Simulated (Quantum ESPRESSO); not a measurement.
# Collinear magnetic orders of InNi2SbO6 with Quantum ESPRESSO, part 2 of 3

Aim: find out which collinear order of InNi2SbO6 costs least.

Quantum ESPRESSO 7.5; PBE with U = 6 eV on Ni d (ortho-atomic projectors); plane waves with GBRV 1.5 PBE potentials, no spin-orbit coupling.

So far, absolute magnetization (μB): step 2 (run 1, typed as ferro ++) 4.07.

## (3) Run 2, typed as antiferro +−

Input file pw.in:

```
&CONTROL
  calculation = 'scf'
  prefix = 'pwscf'
  outdir = './tmp'
  pseudo_dir = './pseudo'
  disk_io = 'nowf'
/
&SYSTEM
  ibrav = 0
  celldm(1) = 8
  nat = 10
  ntyp = 5
  ecutwfc = 40
  ecutrho = 280
  nbnd = 64
  occupations = 'smearing'
  smearing = 'fd'
  degauss = 0.00367493
  nspin = 2
  starting_magnetization(1) = 0
  starting_magnetization(2) = 0.1111
  starting_magnetization(3) = -0.1111
  starting_magnetization(4) = 0
  starting_magnetization(5) = 0
/
&ELECTRONS
  conv_thr = 2d-08
  electron_maxstep = 150
  mixing_beta = 0.3
/
ATOMIC_SPECIES
In    114.8180 in_pbe_v1.4.uspp.F.UPF
Ni1    58.6934 ni_pbe_v1.4.uspp.F.UPF
Ni2    58.6934 ni_pbe_v1.4.uspp.F.UPF
Sb    121.7600 sb_pbe_v1.4.uspp.F.UPF
O      15.9990 o_pbe_v1.2.uspp.F.UPF
CELL_PARAMETERS alat
   0.6243546544384    0.3604713278128    1.1212377622045
  -0.6243546544384    0.3604713278128    1.1212377622045
   0.0000000000000   -0.7209426556257    1.1212377622045
ATOMIC_POSITIONS crystal
In      0.2056830000    0.2056830000    0.2056830000
Ni1     0.9983680000    0.9983680000    0.9983680000
Ni2     0.4931743300    0.4931743300    0.4931743300
Sb      0.6959510000    0.6959510000    0.6959510000
O       0.7864580000    0.0838620000    0.4128670000
O       0.0838620000    0.4128670000    0.7864580000
O       0.4128670000    0.7864580000    0.0838620000
O       0.3021400000    0.8828500000    0.6150450000
O       0.8828500000    0.6150450000    0.3021400000
O       0.6150450000    0.3021400000    0.8828500000
K_POINTS automatic
6 6 6 0 0 0
HUBBARD {ortho-atomic}
U Ni1-3d 6.0000
U Ni2-3d 6.0000
```

On the command line:

```sh
$ OMP_NUM_THREADS=1 mpirun -n 4 pw.x -nk 4 -in pw.in > pw.out
```

The log of the run:

```text
[banner, memory and clock lines left out]
Program PWSCF v.7.5 starts

     Message from routine setup:
     using ibrav=0 with symmetry is DISCOURAGED, use correct ibrav instead

     bravais-lattice index     =            0
     lattice parameter (alat)  =       8.0000  a.u.
     unit-cell volume          =     775.2129 (a.u.)^3
     number of atoms/cell      =           10
     number of atomic types    =            5
     number of electrons       =       100.00
     number of Kohn-Sham states=           64
     kinetic-energy cutoff     =      40.0000  Ry
     charge density cutoff     =     280.0000  Ry
     scf convergence threshold =      2.0E-08
     mixing beta               =       0.3000
     number of iterations used =            8  plain     mixing
     Exchange-correlation= SLA  PW   PBE  PBE
                           (   1   4   3   4   0   0   0)
     Hubbard projectors: ortho-atomic
     Hubbard parameters of DFT+U (Dudarev formulation) in eV:
     U(Ni1-3d) =  6.0000
     U(Ni2-3d) =  6.0000

     Internal variables: lda_plus_u =T, lda_plus_u_kind = 0

     Internal variables: orbital_resolved =F, hub_pot_fix =F, apply_U = F

     celldm(1)=   8.000000  celldm(2)=   0.000000  celldm(3)=   0.000000
     celldm(4)=   0.000000  celldm(5)=   0.000000  celldm(6)=   0.000000

     crystal axes: (cart. coord. in units of alat)
               a(1) = (   0.624355   0.360471   1.121238 )
               a(2) = (  -0.624355   0.360471   1.121238 )
               a(3) = (   0.000000  -0.720943   1.121238 )

     reciprocal axes: (cart. coord. in units 2 pi/alat)
               b(1) = (  0.800827  0.462358  0.297290 )
               b(2) = ( -0.800827  0.462358  0.297290 )
               b(3) = (  0.000000 -0.924715  0.297290 )

     PseudoPot. # 1 for In read from file:
     in_pbe_v1.4.uspp.F.UPF
     Pseudo is Ultrasoft + core correction, Zval = 13.0

     PseudoPot. # 2 for Ni read from file:
     ni_pbe_v1.4.uspp.F.UPF
     Pseudo is Ultrasoft + core correction, Zval = 18.0

     PseudoPot. # 3 for Ni read from file:
     ni_pbe_v1.4.uspp.F.UPF
     Pseudo is Ultrasoft + core correction, Zval = 18.0

     PseudoPot. # 4 for Sb read from file:
     sb_pbe_v1.4.uspp.F.UPF
     Pseudo is Ultrasoft + core correction, Zval = 15.0

     PseudoPot. # 5 for O  read from file:
     o_pbe_v1.2.uspp.F.UPF
     Pseudo is Ultrasoft + core correction, Zval =  6.0

     atomic species   valence    mass     pseudopotential
     In               13.00   114.81800     In( 1.00)
     Ni1              18.00    58.69340     Ni( 1.00)
     Ni2              18.00    58.69340     Ni( 1.00)
     Sb               15.00   121.76000     Sb( 1.00)
     O                 6.00    15.99900     O ( 1.00)

     Starting magnetic structure
     atomic species   magnetization
     In              0.000
     Ni1             0.111
     Ni2            -0.111
     Sb              0.000
     O               0.000

      3 Sym. Ops. (no inversion) found

   Cartesian axes

     site n.     atom                  positions (alat units)
         1        In     tau(   1) = (   0.0000000  -0.0000000   0.6918586  )
         2        Ni1    tau(   2) = (   0.0000000  -0.0000000   3.3582237  )
         3        Ni2    tau(   3) = (   0.0000000  -0.0000000   1.6588970  )
         4        Sb     tau(   4) = (  -0.0000000  -0.0000000   2.3409796  )
         5        O      tau(   5) = (   0.4386691   0.0160720   1.4387577  )
         6        O      tau(   6) = (  -0.2054158  -0.3879346   1.4387577  )
         7        O      tau(   7) = (  -0.2332533   0.3718626   1.4387577  )
         8        O      tau(   8) = (  -0.3625690  -0.0162573   2.0182672  )
         9        O      tau(   9) = (   0.1672053   0.3221226   2.0182672  )
        10        O      tau(  10) = (   0.1953637  -0.3058653   2.0182672  )

     number of k points=    40  Fermi-Dirac smearing, width (Ry)=  0.0037
                       cart. coord. in units 2pi/alat
        k(    1) = (   0.0000000   0.0000000   0.0000000), wk =   0.0046296
        k(    2) = (   0.0000000  -0.1541192   0.0495484), wk =   0.0277778
        k(    3) = (   0.0000000  -0.3082384   0.0990968), wk =   0.0277778
        k(    4) = (  -0.0000000   0.4623576  -0.1486452), wk =   0.0138889
        k(    5) = (  -0.1334711  -0.0770596   0.0990968), wk =   0.0277778
        [... 35 further k-points ...]

     Dense  grid:    61349 G-vectors     FFT dimensions: (  60,  60,  60)

     Smooth grid:    26491 G-vectors     FFT dimensions: (  45,  45,  45)

     Check: negative core charge=   -0.000007
     Generating pointlists ...
     new r_m :   0.2073 (alat units)  1.6584 (a.u.) for type    1
     new r_m :   0.1999 (alat units)  1.5992 (a.u.) for type    2
     new r_m :   0.2026 (alat units)  1.6205 (a.u.) for type    3
     new r_m :   0.1953 (alat units)  1.5627 (a.u.) for type    4
     new r_m :   0.1953 (alat units)  1.5627 (a.u.) for type    5

     Initial potential from superposition of free atoms

     starting charge      93.5000, renormalised to     100.0000

     STARTING HUBBARD OCCUPATIONS:

     =================== HUBBARD OCCUPATIONS ===================
     ------------------------ ATOM    2 ------------------------
     Tr[ns(  2)] (up, down, total) =   5.00000  3.00000  8.00000
     Atomic magnetic moment for atom   2 =   2.00000
     [... lines left out ...]
     ------------------------ ATOM    3 ------------------------
     Tr[ns(  3)] (up, down, total) =   3.00000  5.00000  8.00000
     Atomic magnetic moment for atom   3 =  -2.00000
     [... lines left out ...]
     Number of occupied Hubbard levels =   16.0000

     Atomic wfc used for Hubbard projectors are orthogonalized

     Starting wfcs are   68 randomized atomic wfcs

     Self-consistent Calculation

     iteration #  1     ecut=    40.00 Ry     beta= 0.30
     Davidson diagonalization with overlap
     ethr =  1.00E-02,  avg # of iterations =  3.5

     =================== HUBBARD OCCUPATIONS ===================
     ------------------------ ATOM    2 ------------------------
     Tr[ns(  2)] (up, down, total) =   2.62507  0.26132  2.88639
     Atomic magnetic moment for atom   2 =   2.36376
     [... lines left out ...]
     ------------------------ ATOM    3 ------------------------
     Tr[ns(  3)] (up, down, total) =   0.27341  2.94927  3.22268
     Atomic magnetic moment for atom   3 =  -2.67585
     [... lines left out ...]
     Number of occupied Hubbard levels =    6.1091

     total energy              =   -1176.32454383 Ry
     estimated scf accuracy    <      64.92819259 Ry

     total magnetization       =    -0.32 Bohr mag/cell
     absolute magnetization    =     5.69 Bohr mag/cell

     iteration #  2     ecut=    40.00 Ry     beta= 0.30
     Davidson diagonalization with overlap
     ethr =  1.00E-02,  avg # of iterations =  3.0

     total energy              =   -1196.40997023 Ry
     estimated scf accuracy    <      39.03763044 Ry

     total magnetization       =     0.00 Bohr mag/cell
     absolute magnetization    =     0.37 Bohr mag/cell

     [... further iterations left out ...]

     iteration # 21     ecut=    40.00 Ry     beta= 0.30
     Davidson diagonalization with overlap
     ethr =  3.36E-11,  avg # of iterations =  1.0

     total energy              =   -1198.55030706 Ry
     estimated scf accuracy    <       0.00000002 Ry

     total magnetization       =    -0.00 Bohr mag/cell
     absolute magnetization    =     3.83 Bohr mag/cell

     iteration # 22     ecut=    40.00 Ry     beta= 0.30
     Davidson diagonalization with overlap
     ethr =  2.45E-11,  avg # of iterations =  2.0

     Magnetic moment per site  (integrated on atomic sphere of radius R)
     atom   1 (R=0.207)  charge=  9.3123  magn=  0.0010
     atom   2 (R=0.200)  charge= 15.5160  magn=  1.6990
     atom   3 (R=0.203)  charge= 15.5609  magn= -1.7081
     atom   4 (R=0.195)  charge= 10.0947  magn= -0.0011
     atom   5 (R=0.195)  charge=  5.5028  magn=  0.0057
     atom   6 (R=0.195)  charge=  5.5028  magn=  0.0057
     atom   7 (R=0.195)  charge=  5.5028  magn=  0.0057
     atom   8 (R=0.195)  charge=  5.5214  magn= -0.0036
     atom   9 (R=0.195)  charge=  5.5214  magn= -0.0036
     atom  10 (R=0.195)  charge=  5.5214  magn= -0.0036

     End of self-consistent calculation

     =================== HUBBARD OCCUPATIONS ===================
     ------------------------ ATOM    2 ------------------------
     Tr[ns(  2)] (up, down, total) =   4.97607  3.24224  8.21831
     Atomic magnetic moment for atom   2 =   1.73383
     [... lines left out ...]
     ------------------------ ATOM    3 ------------------------
     Tr[ns(  3)] (up, down, total) =   3.23398  4.97718  8.21116
     Atomic magnetic moment for atom   3 =  -1.74321
     [... lines left out ...]
     Number of occupied Hubbard levels =   16.4295

     [... lines left out ...]
     the Fermi energy is    10.4008 ev

!    total energy              =   -1198.55030722 Ry
     estimated scf accuracy    <       0.00000001 Ry
     smearing contrib. (-TS)   =      -0.00000000 Ry
     internal energy E=F+TS    =   -1198.55030722 Ry

     The total energy is F=E-TS. E is the sum of the following terms:
     one-electron contribution =    -672.21738048 Ry
     hartree contribution      =     400.37206946 Ry
     xc contribution           =    -197.23603216 Ry
     ewald contribution        =    -729.59168876 Ry
     Hubbard energy            =       0.12272472 Ry

     total magnetization       =    -0.00 Bohr mag/cell
     absolute magnetization    =     3.83 Bohr mag/cell

     convergence has been achieved in  22 iterations
```

The job ended after 3.6 min (4 MPI ranks of Intel Xeon Platinum 8488C (Sapphire Rapids), shared host; peak memory 1 GiB).

Spin moment in the atom's sphere by atom:

```tsv
atom	spin moment in the atom's sphere (μB)
In1	0.00
Ni2	1.70
Ni3	-1.71
Sb4	0.00
O5	0.01
O6	0.01
O7	0.01
O8	0.00
O9	0.00
O10	0.00
```

Read from the output:

* smearing term TS: 2.59e-8 eV
* magnetization: 0 μB
* absolute magnetization: 3.835 μB
* final state: antiferromagnetic

Spin density in the ac plane of the conventional cell at fractional y = 0.000, with atoms of In and Ni and Sb and O within 0.2 Å of it.

Ten even steps from '0' (-3.8 e/Å³) to '9' (3.1 e/Å³), each cell a mean:
```
775555555555556
555555555555555
555555555555555
555555555555555
555555555555555
555555555555555
555555555555555
555555555555555
555555555555555
555555555555555
555555555555555
035555555555551
455555555555543
555555555555555
555555555555555
555555555555555
555555555555555
555555555555555
555555555555555
555555555555555
555555555555555
555555555555555
555555555555555
965555555555569
```
Columns run along a (5.3 Å), rows up along c (14.2 Å), edges of the conventional cell, whose origin can differ from the input's. Atoms in or near the plane, at fractional coordinates: In at (0.00, 0.79), Ni at (0.00, 0.00), Ni at (0.00, 0.51), Sb at (0.00, 0.30), O at (0.35, 0.24), O at (0.31, 0.91), O at (0.34, 0.57), O at (0.65, 0.73), O at (0.72, 0.40).

Valence density in the ac plane of the conventional cell at fractional y = 0.000, with atoms of In and Ni and Sb and O within 0.2 Å of it. It is the smooth field of the valence electrons, not physical close to the nuclei.

Values in e/Å³, 24 rows by 15 columns, each cell a mean:
```
17  5  1  0  1  0  0  0  0  0  0  0  0  2 13
 1  0  1  2  4  4  2  0  0  0  0  0  0  0  0
 0  0  1  2  5  5  2  0  0  0  0  0  0  0  0
 2  1  0  1  1  1  0  0  0  0  0  0  0  1  2
 9  5  1  0  0  0  0  0  0  0  0  0  1  3  8
 6  3  1  0  0  0  0  0  2  3  3  1  1  2  5
 1  0  0  0  0  0  0  1  3  6  5  2  0  0  0
 0  0  0  0  0  0  0  0  1  1  1  0  0  0  0
 0  0  0  0  0  1  0  0  0  0  0  0  0  0  0
 0  0  0  1  3  4  3  1  0  0  0  0  0  0  0
 4  1  0  1  4  6  4  1  0  0  0  0  0  1  2
33 11  1  0  1  1  1  0  0  0  0  0  0  4 25
13  4  1  0  0  0  0  0  0  0  0  0  0  1  8
 0  0  0  0  0  0  0  0  0  2  3  3  1  0  0
 0  0  0  0  0  0  0  0  1  3  6  5  2  1  0
 4  2  0  0  0  0  0  0  0  1  1  1  1  1  3
14  7  1  0  0  0  0  0  0  0  0  0  1  3 11
 5  2  1  1  3  4  2  1  0  0  0  0  0  1  4
 0  0  0  1  4  5  3  1  0  0  0  0  0  0  0
 0  0  0  0  1  1  1  0  0  0  0  0  0  0  0
 0  0  0  0  0  0  0  0  0  0  0  0  0  0  0
 0  0  0  0  0  0  0  0  1  3  3  1  0  0  0
 2  1  0  0  0  0  0  0  2  5  5  2  1  0  1
30 10  1  0  0  0  0  0  0  1  1  1  1  3 22
```
Columns run along a (5.3 Å), rows up along c (14.2 Å), edges of the conventional cell, whose origin can differ from the input's. Atoms in or near the plane, at fractional coordinates: In at (0.00, 0.79), Ni at (0.00, 0.00), Ni at (0.00, 0.51), Sb at (0.00, 0.30), O at (0.35, 0.24), O at (0.31, 0.91), O at (0.34, 0.57), O at (0.65, 0.73), O at (0.72, 0.40).

## (4) Run 3, typed as no spin polarisation

pw.in: that of step 3 with these lines changed.

```diff
@@ -11,3 +11,3 @@
   nat = 10
-  ntyp = 5
+  ntyp = 4
   ecutwfc = 40
@@ -18,8 +18,2 @@
   degauss = 0.00367493
-  nspin = 2
-  starting_magnetization(1) = 0
-  starting_magnetization(2) = 0.1111
-  starting_magnetization(3) = -0.1111
-  starting_magnetization(4) = 0
-  starting_magnetization(5) = 0
 /
@@ -32,4 +26,3 @@
 In    114.8180 in_pbe_v1.4.uspp.F.UPF
-Ni1    58.6934 ni_pbe_v1.4.uspp.F.UPF
-Ni2    58.6934 ni_pbe_v1.4.uspp.F.UPF
+Ni     58.6934 ni_pbe_v1.4.uspp.F.UPF
 Sb    121.7600 sb_pbe_v1.4.uspp.F.UPF
@@ -42,4 +35,4 @@
 In      0.2056830000    0.2056830000    0.2056830000
-Ni1     0.9983680000    0.9983680000    0.9983680000
-Ni2     0.4931743300    0.4931743300    0.4931743300
+Ni      0.9983680000    0.9983680000    0.9983680000
+Ni      0.4931743300    0.4931743300    0.4931743300
 Sb      0.6959510000    0.6959510000    0.6959510000
@@ -54,3 +47,2 @@
 HUBBARD {ortho-atomic}
-U Ni1-3d 6.0000
-U Ni2-3d 6.0000
+U Ni-3d 6.0000
```

The log of the run:

```text
     [... lines left out ...]
Program PWSCF v.7.5 starts
     [... lines left out ...]
     number of atoms/cell      =           10
     [... lines left out ...]
     number of electrons       =       100.00
     number of Kohn-Sham states=           64
     kinetic-energy cutoff     =      40.0000  Ry
     charge density cutoff     =     280.0000  Ry
     scf convergence threshold =      2.0E-08
     [... lines left out ...]
      3 Sym. Ops. (no inversion) found
     [... lines left out ...]
     number of k points=    40  Fermi-Dirac smearing, width (Ry)=  0.0037
     [... lines left out ...]
     iteration # 21     ecut=    40.00 Ry     beta= 0.30
     [... lines left out ...]
     Tr[ns(  2)] =   8.51260
     [... lines left out ...]
     Tr[ns(  3)] =   8.55483
     [... lines left out ...]
     the Fermi energy is    11.2054 ev
!    total energy              =   -1198.20020650 Ry
     estimated scf accuracy    <       0.00000001 Ry
     smearing contrib. (-TS)   =      -0.00303489 Ry
     [... lines left out ...]
     convergence has been achieved in  21 iterations
```

Elapsed: 88 s, on 4 MPI ranks; peak memory 0.78 GiB; 5.9 min of CPU time.

Numbers from this step:

* smearing term TS: 0.04129 eV
* final state: non-magnetic (no spin polarisation)

[end of part 2 of 3]

[Logs and program files are shortened in this print: banners, set-up blocks, solver, clock and traceback lines can be left out without a mark of their own.]

[Logs are printed without paths, hosts, clocks, repeated set-up lines and the standing remarks that a program may print on its own settings, such as how far it seeks lower states.]

[Hosts, paths, dates, database ids (printed as entryN), source tags and the programs' standing remarks are cut or masked in the printed files.]

[Where a cell is said to come from a database of computed structures, the database is the Materials Project.]
